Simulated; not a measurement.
# Polarisability and absorbance of two-dimensional CuTe (model structure), part 2 of 2

Wanted: the polarisability per area and the absorbance of a CuTe (model structure) sheet. The cell was made here by substitution or stacking, whether or not such a phase is known.

DFT, PBE, plane-wave PAW, default files, scalar-relativistic, independent-particle optical response without local fields.

So far. Step 3 (Ground state and bands): There are states at the Fermi level within the smearing, so the occupations stay smeared and the carriers get a Drude term.

## 4. Spectrum

With the density converged, the vertical transitions are summed over the zone.

This step: DFT, PBE, plane-wave PAW, default files, scalar-relativistic, independent-particle optical response without local fields.

input.yaml

```yaml
crystal:
  lattice:
    - [3.7804269231, 0.0, 0.0]
    - [0.0, 3.7804269231, 0.0]
    - [0.0, 0.0, 18.62]
  atoms:
    - { symbol: Te, position: [0.0, 0.0, 0.5972238827] }
    - { symbol: Te, position: [0.5, 0.5, 0.4027761173] }
    - { symbol: Cu, position: [0.5, 0.0, 0.5] }
    - { symbol: Cu, position: [0.0, 0.5, 0.5] }
kpoints:
  mp_grid: { grid: [9, 9, 1] }
scf:
  occupations: { method: fermi_dirac, width: 0.05 }
hamiltonian:
  xc: pbe
  pseudopotentials: { kind: paw }
output:
  optics:
    e_range: [0, 20]
    de: 0.05
    sigma: 0.1
    drude_damping: 0.05
    nscf_kmesh: { grid: [16, 16, 1] }
    bands: { spectra_wanted_up_to: 20 }
```

Run with:

```console
$ dft run input.yaml --threads 4 --pin off --max-ram 8192MiB --backend cpu --events-out ev --progress --plain --runs-dir out
```

Numbers of over 12 decimals in the logs are rounded to 6 here.

Output:

```text
[...]
Crystal: 4 atoms, lattice volume = 266.110 Å³
Basis set: ecut = 420 eV, 5167 PW (Γ)
Bands: 42, of which v1, the nominal top of the filled ones, is band 35 counted from 1 (34 counted from 0)
Symmetry: 16 space group operations
[...]
k-points: 15 of 81
[...]
SCF iter   1: F=—  HF=-27210.473156 eV  |F-HF|=—  |Δ(HF+E_count)|=         —  Δρ=2.53e-3  dr2=7.74e-2  ethr=1.77e-3  ⟨swp⟩=9.3  Hψ=2883  notcnv=0  defer=3
[...]
SCF iter  11: F=-27210.469959 eV  HF=-27210.469959 eV  |F-HF|=3.27e-11  |Δ(HF+E_count)|=  1.06e-10  Δρ=2.19e-8  dr2=1.55e-12  ethr=1.00e-12  ⟨swp⟩=11.6  Hψ=2085  notcnv=0
SCF 1 converged in 11 iterations: F = -27210.469959 eV  dr2 = 1.55e-12
[...]
WARN: output.optics: on 3 of the rows wanted, those up to 20.000 eV, the energy-loss function is not bounded in the bands left out, and is left empty along some axis. In full: what the bands over the 130 summed would add to eps1, eps2 and the energy-loss function is held between a lower and an upper bound (7 Lanczos steps). eps1, eps2 and their loss function (loss_summed_bands) are given on every row as the summed ba [...]
SCF converged after 11 iterations
Free energy (F): -27210.469959 eV
[...]
Internal energy: -27210.450592 eV  (E = F + TS)
E sigma→0 (E₀):  -27210.460276 eV
Entropy (-TS):   -0.019368 eV (-4.842 meV/atom)
Fermi energy:    0.247788 eV
[...]
--- Band table (eV; the first three rows and the last of 15) ---
  k-point 0: bands = [... 31 lower, -0.8364, -0.3248, -0.3248, 1.5506, 1.5506, 3.5259, 4.7862, 4.7875, ... 3 higher]
  k-point 1: bands = [... 31 lower, -0.9450, -0.6635, -0.1163, 0.8702, 1.5709, 3.8046, 4.7404, 5.1515, ... 3 higher]
  k-point 2: bands = [... 31 lower, -1.6566, -0.4692, -0.0949, 0.3073, 1.6123, 4.0958, 4.2139, 5.3543, ... 3 higher]
  k-point 14: bands = [... 31 lower, -1.7887, -1.7333, -1.2691, -0.8166, -0.6630, 3.8373, 4.0135, 4.0746, ... 3 higher]
```

The job ended after 66 s (4 threads of Intel Xeon 6975P-C (Granite Rapids), shared host; peak memory 1.8 GiB; 3.9 min of CPU time).

Numbers from this step:

- strongest absorbance peak: 4.933 eV
- peak absorbance: 17.78 %
- bands summed: 130
- spectra valid up to: 27.99 eV
- program's estimate of the k-sum error in Im epsilon: 0.73 %
- electrons in the f-sum: 31.93

The absorbance of the free sheet, E ∥ x or y has structure finer than the step of the table below, so its rows give means over 1 eV, whole bins alone (the curve runs from 0.3 to 20 eV). Peaks (eV: height): 4.5: 15.0, 5.0: 17.7, 7.2: 13.4.

Table of absorbance of the free sheet, E ∥ x or y by photon energy; means over each step:

```
photon energy (eV)  absorbance of the free sheet, E ∥ x or y (%)
                 1                                          3.32
                 2                                          1.47
                 3                                          2.39
                 4                                          8.06
                 5                                          15.6
                 6                                          11.3
                 7                                          11.6
                 8                                          9.34
                 9                                          7.19
                10                                          6.56
                11                                          5.66
                12                                          5.07
                13                                          4.34
                14                                          3.65
                15                                          3.15
                16                                          2.76
                17                                          2.68
                18                                          2.52
                19                                          2.52
```

The Im polarisability per area, E ∥ x or y has structure finer than the step of the table below, so its rows give means over 1 eV, whole bins alone (the curve runs from 0.3 to 20 eV). Peaks (eV: height): 4.5: 6.20, 4.9: 6.95, 7.2: 3.40.

The Im polarisability per area, E ∥ x or y by photon energy; means over each step:

```
photon energy (eV)  Im polarisability per area, E ∥ x or y (Å)
                 1                                        6.35
                 2                                        1.21
                 3                                        1.28
                 4                                        3.43
                 5                                        5.86
                 6                                        3.43
                 7                                        2.95
                 8                                        2.06
                 9                                        1.36
                10                                        1.11
                11                                       0.858
                12                                       0.702
                13                                       0.551
                14                                       0.426
                15                                       0.342
                16                                       0.279
                17                                       0.255
                18                                       0.226
                19                                       0.214
```

The Re polarisability per area, E ∥ x or y by photon energy:

```
photon energy (eV)  Re polarisability per area, E ∥ x or y (Å)
               0.5                                       -62.7
               1.0                                       -14.6
               1.5                                       -6.64
               2.0                                       -1.94
               2.5                                       0.385
               3.0                                        1.23
               3.5                                        2.77
               4.0                                        2.73
               4.5                                        2.60
               5.0                                       0.660
               5.5                                       -1.44
               6.0                                       -1.87
               6.5                                      -0.923
               7.0                                      -0.684
               7.5                                       -1.51
               8.0                                       -1.91
               8.5                                       -1.44
               9.0                                       -1.40
               9.5                                       -1.12
              10.0                                       -1.23
              10.5                                       -1.20
              11.0                                      -0.849
              11.5                                      -0.989
              12.0                                      -0.925
              12.5                                      -0.870
              13.0                                      -0.869
              13.5                                      -0.779
              14.0                                      -0.729
              14.5                                      -0.687
              15.0                                      -0.694
              15.5                                      -0.601
              16.0                                      -0.557
              16.5                                      -0.504
              17.0                                      -0.514
              17.5                                      -0.457
              18.0                                      -0.445
              18.5                                      -0.421
              19.0                                      -0.389
              19.5                                      -0.397
              20.0                                      -0.366
```

## 5. Summary of results

```
gap on the path           : 0 eV
strongest absorbance peak : 4.93 eV
peak absorbance           : 17.8 %
```

In words: At this level (PBE, independent particles) the CuTe sheet is metallic or nearly so and absorbs 1.5 % of green light at normal incidence. In the base run the highest peak of the absorbance, the carriers’ rise at the lowest energies apart, is 17.8 % of normally incident light, at 4.93 eV (E ∥ x, up to 20 eV). The carriers' damping of 0.05 eV is typed, not computed; it shapes the response at the lowest energies. Spin-orbit coupling is left out although heavy atoms are present. In the base run the cell is 18.6 Å high, and the in-plane polarisability is (ε − 1) times that height over 4π; a run in another cell uses its own height. The Fermi-Dirac width of 0.05 eV acts as an electron temperature of 580 K in the carriers' term.

[Logs are printed without paths, hosts, clocks, repeated set-up lines and the standing remarks that a program may print on its own settings, such as how far it seeks lower states.]

[Hosts, paths, dates, database ids (printed as entryN), source tags and the programs' standing remarks are cut or masked in the printed files.]
